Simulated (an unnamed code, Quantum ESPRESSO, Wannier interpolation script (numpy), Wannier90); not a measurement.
# FeNi: Hall conductivities by two programs, part 2 of 2

The same cell of FeNi goes through two programs. Which numbers are robust?

unnamed code, and Quantum ESPRESSO with Wannier90; PBE, plane waves, spinors with spin–orbit coupling; Wannier interpolation.

So far. Step 4 (Berry-phase sums): On the meshes from coarse to fine the spin Hall component z:xy at 300 K reads 48, -8 and -27 (hbar/e) S/cm. The value is small, and the last step changes it by about 20. Step 5 (Self-consistent run, Quantum ESPRESSO): The run ends ferromagnetic, in the typed pattern.

## 6. States on the Wannier mesh

Level of this step: PBE plane-wave DFT on spinors with spin-orbit coupling, PseudoDojo norm-conserving fully relativistic potentials (Quantum ESPRESSO).

This interface needs every point of a uniform mesh, without symmetry, and many empty states for the outer window.

nscf.in

```
&control
  calculation = 'nscf', prefix = 'w', outdir = './tmp', pseudo_dir = './pseudo', verbosity = 'low'
/
&system
  ibrav = 0, nat = 2, ntyp = 2
  ecutwfc = 66
  occupations = 'smearing', smearing = 'fd', degauss = 0.003675
  nbnd = 90
  noncolin = .true., lspinorb = .true.
  starting_magnetization(1) = 0.262, angle1(1) = 0.0000, angle2(1) = 0.0000
  starting_magnetization(2) = 0.083, angle1(2) = 0.0000, angle2(2) = 0.0000
  nosym = .true., noinv = .true.
/
&electrons
  conv_thr = 1e-09, mixing_beta = 0.4, mixing_mode = 'local-TF', electron_maxstep = 100, diago_full_acc = .true.
/
CELL_PARAMETERS angstrom
 1.43701600 -1.98131200 0.00000000
 1.43701600 1.98131200 0.00000000
 0.00000000 0.00000000 3.94928800
ATOMIC_SPECIES
 Fe 1.0 Fe.upf
 Ni 1.0 Ni.upf
ATOMIC_POSITIONS crystal
 Fe 0.00000000 0.00000000 0.00000000
 Ni 0.50000000 0.50000000 0.50000000
K_POINTS crystal
144
 0.0000000000 0.0000000000 0.0000000000 0.00694444
 0.0000000000 0.0000000000 0.2500000000 0.00694444
 0.0000000000 0.0000000000 0.5000000000 0.00694444
 ... (the rest of the uniform mesh)
```

On the command line:

```console
$ OMP_NUM_THREADS=1 mpirun -n 2 pw.x -nk 2 -in nscf.in > nscf.out
```

The program printed:

```text
[excerpt: banner, timings and solver notes left out]
[banner, memory and clock lines left out]
     bravais-lattice index     =            0
     lattice parameter (alat)  =       4.6252  a.u.
     unit-cell volume          =     151.7609 (a.u.)^3
     number of atoms/cell      =            2
     number of atomic types    =            2
     number of electrons       =        34.00
     number of Kohn-Sham states=           90
     kinetic-energy cutoff     =      66.0000  Ry
     charge density cutoff     =     264.0000  Ry
[...]
new r_m :   0.4116 (alat units)  1.9037 (a.u.) for type    2
     The potential is recalculated from file :
     ./tmp/w.save/charge-density
     Starting wfcs are   40 randomized atomic wfcs +   50 random wfcs
     Band Structure Calculation
     End of band structure calculation
     Number of k-points >= 100: set verbosity='high' to print the bands.
     the Fermi energy is    18.5177 ev
     (compare with:    18.5911 eV, computed in scf)
     XML data file, pseudopotentials, collected wavefunctions
```

Hardware: 2 MPI ranks of Arm Neoverse V2, shared host.

## 7. Overlaps, projections and spin matrices

Overlaps between neighbouring points give spreads and the position operator; the spin matrices serve the spin current.

pw2wan.in

```
&inputpp
  outdir = './tmp', prefix = 'w', seedname = 'w'
  write_mmn = .true., write_amn = .true., write_spn = .true., spn_formatted = .true.
/
```

On the command line:

```console
$ OMP_NUM_THREADS=1 mpirun -n 2 pw2wannier90.x -in pw2wan.in > pw2wannier90.out
```

The program printed:

```text
[excerpt: banner, timings and solver notes left out]
[banner, memory and clock lines left out]
     Reading nscf_save data
     ./tmp/w.save/
     IMPORTANT: XC functional enforced from input :
     Exchange-correlation= PBE
                           (   1   4   3   4   0   0   0)
     Any further DFT definition will be discarded
     Please, verify this is what you really want
     Reading collected, re-writing distributed wavefunctions
      Spin CASE ( non-collinear )
  Wannier mode is: standalone
  -----------------
  *** Reading nnkp
  -----------------
[...]
0.000000    0.000000    0.000000  1  1  1    1.000000
[... cut ...]
  *** Compute  A projections
  Number of local k points =      144
  AMN calculated
  ---------------
  *** Compute  M
  ---------------
  Number of local k points =      144
  MMN calculated
  ------------------
  *** Compute  Spin
  ------------------
  Number of local k points =      144
  SPIN calculated
  *** Orbital terms are not computed
  *** SHC terms are not computed
  ----------------
  *** Write bands
  ----------------
  *** Plot info is not printed
  *** Parity info is not printed
  ------------
  *** Stop pp
  ------------
     Internal routines:
     Internal routines:
```

## 8. Subspace and localisation

Wannier90 first disentangles the subspace, then fixes the gauge.

w.win

```
num_wann = 36
num_bands = 74
exclude_bands = 1-16
dis_win_max = 69.23
dis_froz_max = 21.59
dis_num_iter = 200
dis_conv_tol = 1e-7
dis_mix_ratio = 0.8
num_iter = 200
conv_tol = 1e-6
conv_window = 4
num_print_cycles = 50
guiding_centres = true
spinors = true
spn_formatted = true
write_u_matrices = true
begin projections
f=0.000000,0.000000,0.000000:s;p;d
f=0.500000,0.500000,0.500000:s;p;d
end projections
begin unit_cell_cart
ang
 1.43701600 -1.98131200 0.00000000
 1.43701600 1.98131200 0.00000000
 0.00000000 0.00000000 3.94928800
end unit_cell_cart
begin atoms_frac
Fe 0.00000000 0.00000000 0.00000000
Ni 0.50000000 0.50000000 0.50000000
end atoms_frac
mp_grid = 6 6 4
begin kpoints
 0.0000000000 0.0000000000 0.0000000000
 0.0000000000 0.0000000000 0.2500000000
 0.0000000000 0.0000000000 0.5000000000
 ... (the rest of the uniform mesh)
end kpoints
```

On the command line:

```console
$ OMP_NUM_THREADS=1 mpirun -n 2 wannier90.x w > wannier90.out
```

The program printed:

```text
[excerpt: banners, tables of k-points and intermediate centres left out]
                                    SYSTEM
                                    ------
                              Lattice Vectors (Ang)
                    a_1     1.437016  -1.981312   0.000000
                    a_2     1.437016   1.981312   0.000000
                    a_3     0.000000   0.000000   3.949288
                   Unit Cell Volume:      22.48864  (Ang^3)
                        Reciprocal-Space Vectors (Ang^-1)
                    b_1     2.186192  -1.585612   0.000000
[...]
 All done: wannier90 exiting
```

Hardware: 2 MPI ranks.

Read from the output:

```
gauge-invariant spread : 19.21 Å²
diagonal spread        : 0.009008 Å²
off-diagonal spread    : 4.963 Å²
total spread           : 24.19 Å²
```

Interpolated by postw90 (geninterp) along a path through the zone, the model misses the run's bands near the Fermi energy by 11 meV r.m.s. (96 meV at most).

## 9. Sums over the zone

The same sums are made on Wannier90's model.

A script takes Wannier90's subspace and gauge as they are, with no iterations of its own, and reads the exact spin matrices. Pairs of states closer than 0.02 eV are damped in the spin and orbital sums (the key broadening serves the optics alone). Meshes are rounded to multiples of the Wannier mesh, and the results are averaged over the point group, which imposes its zeros and equalities. Vectors are given as (σ_yz, σ_zx, σ_xy). The axis is that of the majority spin, which the programs print as a positive magnetization (up less down electrons); the magnetic moment of electrons points against their spin, so papers that count along it give the other sign.

berry.in

```
seed = w
model = wannier90
reduce_mesh = true
fermi_energy = 18.59107
temperature = 300
threads = 2
electrons = 18
moments = 0.000 -0.000 2.681  0.000 0.000 0.668
meshes = 18 18 12  36 36 24  54 54 36
outer_window = 9.42 69.23
frozen_window = 9.42 21.59
broadening = 0.2
plane = -0.0 -0.5 -0.5  0 1 0  0 0 1
plane_points = 61
node_window = 0.2
node_mesh = 14
```

On the command line:

```console
$ python berry.py berry.in
```

The program printed:

```text
Wannier interpolation of Berry-phase quantities

 bands 74, functions 36, k-points 144 (6 6 4), neighbours 8
 states in the outer window: 60 to 73; frozen: 20 to 24
 subspace: Omega_I = 19.2144 A^2 [...]; least singular value of the projections 2.38e-01; [...]; share on the trial orbitals 0.9785
 total spread 24.1866 A^2
   n      centre (A)                     spread (A^2)
   1   -0.5924   -0.0001   -0.0107     0.7871
   2    0.0090    0.4305    0.4441     0.8037
   3   -0.0033    0.1201    0.5725     0.8366
   4    0.0050    0.4328   -0.4370     0.8013
   5    0.5935   -0.0024   -0.0055     0.7876
   6   -0.6247    0.0041    0.0049     0.7975
[...]
sums are averaged over 8 operations of the point group (4 with time reversal)
 Fermi level of the model for 18 electrons at 300 K: 18.5638 eV (-27 meV from the typed one)
 model ready after 9 s

 anomalous Hall conductivity at the Fermi level (S/cm)
   mesh            T = 0: yz          zx          xy    |  T: yz          zx          xy       seconds   points summed
   18   18   12          0.0         0.0      -580.3  |         0.0         0.0      -472.5       5.4      3888
   36   36   24          0.0         0.0      -606.7  |         0.0         0.0      -911.3       9.4      7488
   54   54   36          0.0         0.0      -675.1  |         0.0         0.0      -607.1      22.5     18000
 mesh 18 18 12: spin Hall z:xy x:yz y:zx      65.5     491.9     374.0; orbital     619.0    1834.9    1023.8; Nernst   0.000   0.000   0.715
 mesh 36 36 24: spin Hall z:xy x:yz y:zx      -6.3     337.4     317.8; orbital     631.2    1721.5     933.1; Nernst   0.000   0.000  -2.919
 mesh 54 54 36: spin Hall z:xy x:yz y:zx     -31.5     596.0     171.6; orbital     659.1    1650.5     994.4; Nernst   0.000   0.000   0.998
 largest part removed by the averaging on the shifted mesh 18 18 12 (noise of model and mesh): ahc 58, shc 238, ohc 185

 at the Fermi level, T = 300 K: states below 17.998, density of states 1.899 /eV a cell
 anomalous Nernst conductivity yz zx xy (A/(m K)):     0.000     0.000     0.998
 plasma energies xx yy zz (eV):    6.411    6.603    5.757
 spin moment of the model (muB):    0.000    0.000    3.319
 orbital moment about the atoms (muB):   0.0000   0.0000   0.1052
 spin Hall conductivity ((hbar/e) S/cm); rows current, columns field
   x         0.0        0.0        0.0
             0.0        0.0      596.0
             0.0      -68.9        0.0
   y         0.0        0.0    -1054.8
             0.0        0.0        0.0
           171.6        0.0        0.0
   z         0.0      -31.5        0.0
            44.8        0.0        0.0
             0.0        0.0        0.0
 orbital (atom-centred) Hall conductivity ((hbar/e) S/cm); rows current, columns field
   x         0.0        0.0        0.0
             0.0        0.0     1650.5
             0.0    -1076.0        0.0
   y         0.0        0.0    -1048.5
             0.0        0.0        0.0
           994.4        0.0        0.0
   z         0.0      659.1        0.0
          -894.9        0.0        0.0
             0.0        0.0        0.0
[...]
curvature map on 61 x 61 points: largest |Omega| x y z (A^2)     3178.6     2414.8     5257.0

 touching points of neighbouring bands within 0.2 eV: 39 found (18 s; the search isn't exhaustive)
    k (fractional)              lower band  E-EF (eV)  Chern number
  -0.4828   0.0110   0.4999       19       0.030 line or unresolved
   0.0045  -0.4882  -0.4885       19       0.054 line or unresolved
   0.4389  -0.3481   0.0003       16       0.063 line or unresolved
  -0.3348   0.4294   0.0000       16      -0.041 line or unresolved
  -0.3506  -0.1965   0.0000       18       0.094 line or unresolved
  -0.2056  -0.3465  -0.0003       18       0.124 line or unresolved
  -0.1393  -0.0248  -0.3070       20       0.100 line or unresolved
  -0.0237  -0.1398  -0.3062       20       0.101 line or unresolved
  -0.0153  -0.0151   0.0849       20       0.108 line or unresolved
  -0.4525   0.0658   0.4995       18       0.092 line or unresolved
   0.1416   0.3667   0.0000       18      -0.152 line or unresolved
   0.3630   0.1583   0.0000       18      -0.073 line or unresolved
  -0.4112   0.0912   0.0007       18      -0.077 line or unresolved
  -0.2487  -0.3154  -0.0024       18       0.149 line or unresolved
  -0.2952  -0.2665   0.0061       18       0.090 line or unresolved
   0.1873   0.1331   0.4998       19      -0.139 line or unresolved
  -0.4191   0.1975  -0.4995       17      -0.145 line or unresolved
  -0.4068   0.0725   0.0011       18      -0.148 line or unresolved
  -0.4489   0.3628  -0.0003       16       0.171 line or unresolved
   0.0087  -0.4567  -0.4248       18      -0.192       +1
  -0.4756   0.0176   0.4994       17      -0.078 line or unresolved
   0.0247  -0.4866  -0.4998       17      -0.011 line or unresolved
  -0.4101   0.0868   0.0008       18      -0.094 line or unresolved
  -0.2231   0.2231   0.3753       20       0.185       +1
   0.3554  -0.4440   0.0002       16       0.119 line or unresolved
   0.2230  -0.2230   0.3747       20       0.184       +1
  -0.2994  -0.0363  -0.4997       19      -0.184 line or unresolved
   0.0211   0.1382   0.3035       20       0.089 line or unresolved
   0.1411   0.0233   0.3071       20       0.104 line or unresolved
  -0.5000   0.5000   0.2498       15      -0.198 line or unresolved
  -0.0347  -0.0765  -0.0027       19      -0.183 line or unresolved
   0.3748  -0.1152  -0.0003       18      -0.122 line or unresolved
  -0.0233  -0.1359   0.3037       20       0.082 line or unresolved
  -0.1923  -0.1285  -0.4998       19      -0.140 line or unresolved
   0.0350   0.0761   0.0028       19      -0.183 line or unresolved
   0.1029   0.0916  -0.3264       20       0.164 line or unresolved
  -0.2234   0.0847   0.0001       19       0.127 line or unresolved
  -0.1347  -0.0213   0.3013       20       0.074 line or unresolved
   0.2227  -0.0838  -0.0004       19       0.123 line or unresolved

 done after 72 s
```

Wall time 72 s (2 threads); peak memory 0.6 GiB.

Counting electrons on the dense mesh moves the Fermi energy by -27 meV from the typed one; the mesh and smearing of the self-consistent run and the miss of the model all enter. All sums of the script use the moved value.

The model follows the run's bands within 1.5 eV of the Fermi energy to 11 meV r.m.s. and 96 meV at worst, inside the 50 and 400 meV that were set as limits.

On the meshes from coarse to fine the Hall conductivity along the spin axis at 300 K reads -473, -911 and -607 S/cm. The last step changes it by about 50 %, so the sum is not converged.

On the meshes from coarse to fine the spin Hall component z:xy at 300 K reads 66, -6 and -32 (hbar/e) S/cm. The last step changes it by about 80 %, so the sum is not converged.

## 10. Side by side

Potentials: norm-conserving in the unnamed code, norm-conserving in Quantum ESPRESSO (the same PseudoDojo files). Cutoffs 1070 and 898 eV, self-consistent meshes 9×9×5 and 9×9×5, smearing 0.01 and 0.05 eV.

```tsv
quantity	unnamed code	Quantum ESPRESSO
Hall conductivity along the spin axis (S/cm)	-636	-607
spin Hall conductivity ((hbar/e) S/cm)	-27	-32
miss along the path near the Fermi energy, r.m.s. (eV)	0.005518	0.011
```

The runs together. Anomalous Hall conductivity against shift of the Fermi energy, zero at the neutral filling:

```tsv
shift of the Fermi energy (eV)	unnamed code (S/cm)	Quantum ESPRESSO (S/cm)
-1.50	-742	-796
-1.35	-780	-822
-1.20	-1418	-1356
-1.05	-320	-334
-0.95	-664	-840
-0.80	-981	-1089
-0.65	-1077	-1146
-0.50	-904	-651
-0.35	-716	-719
-0.20	-424	-407
-0.05	-474	-484
0.00	-636	-607
0.05	-626	-610
0.20	-560	-524
0.35	-258	-211
0.50	-153	-148
0.65	80.9	131
0.80	66.3	84.8
0.95	-117	-71.7
1.05	37.9	32.3
1.20	-124	-209
1.35	-251	-280
1.50	121	51.1
```

## 11. Results

- Hall conductivity along the spin axis, the unnamed code: -636 S/cm
- Hall conductivity along the spin axis, Quantum ESPRESSO: -607 S/cm
- spin Hall conductivity, the unnamed code: -27 (hbar/e) S/cm
- spin Hall conductivity, Quantum ESPRESSO: -32 (hbar/e) S/cm

**Reading.** The Hall conductivities, -636 and -607, differ by 4.6 % of the larger, which lies inside the last mesh step of the sums (304), so no difference between the programs is shown. At the Fermi energy the spin Hall values are small in both programs, -27 and -32. In doubt for the unnamed code: the Hall value (on a common mesh another Wannier model of this state gives -447 against -680 for one component) and the spin Hall value (the coarsest mesh lies far off, so two meshes alone agree; on the coarsest mesh the averaging over the point group removed a part that isn't small against it). A shift of the Fermi energy by ±0.1 eV moves the largest component of the unnamed-code model between -636 and -216 S/cm, so doping, disorder or another functional can change it much. In doubt for Quantum ESPRESSO: the Hall value (not converged in the mesh) and the spin Hall value (not converged in the mesh; on the coarsest mesh the averaging over the point group removed a part that isn't small against it). Over the scan the two curves (xy) lie furthest apart at a shift of -0.50 eV (-904 against -651), which is 14 % of the larger curve's peak. Both models are summed by one script on like meshes, so this tests the states and the Wannier functions, not the sum. The spin operators differ too: projected for the unnamed code, exact for Quantum ESPRESSO. postw90, at 0 K, on coarse meshes and at the typed Fermi energy (+27 meV from the one used above), gives a Hall vector of (1, 29, -616) S/cm on 14×14×8; sums at 0 K on such meshes scatter, so these are rough checks. The self-consistent runs give net moments of 3.26 and 3.26 μB a cell. In the results only the spin Hall component with the spin along the moments is given; where spin–orbit splittings are small, it also hangs on the damping of close pairs (0.02 eV here). Only the intrinsic part is computed; wherever there are carriers, scattering adds side-jump and skew parts of either sign. The typed magnetic state was kept; it was not shown to be the lowest, and a real sample may order otherwise. The cell comes from a database of computed structures and need not be a phase that has been made.

[Logs and program files are shortened in this print: banners, set-up blocks, solver, clock and traceback lines can be left out without a mark of their own.]

[Logs are printed without paths, hosts, clocks, repeated set-up lines and the standing remarks that a program may print on its own settings, such as how far it seeks lower states.]

[Hosts, paths, dates, database ids (printed as entryN), source tags and the programs' standing remarks are cut or masked in the printed files.]

[Where a cell is said to come from a database of computed structures, the database is the Materials Project.]

[Lattice constants of own cells that a recipe calls measured were typed without a cited source.]

[This study's Quantum ESPRESSO runs used version 7.5.]
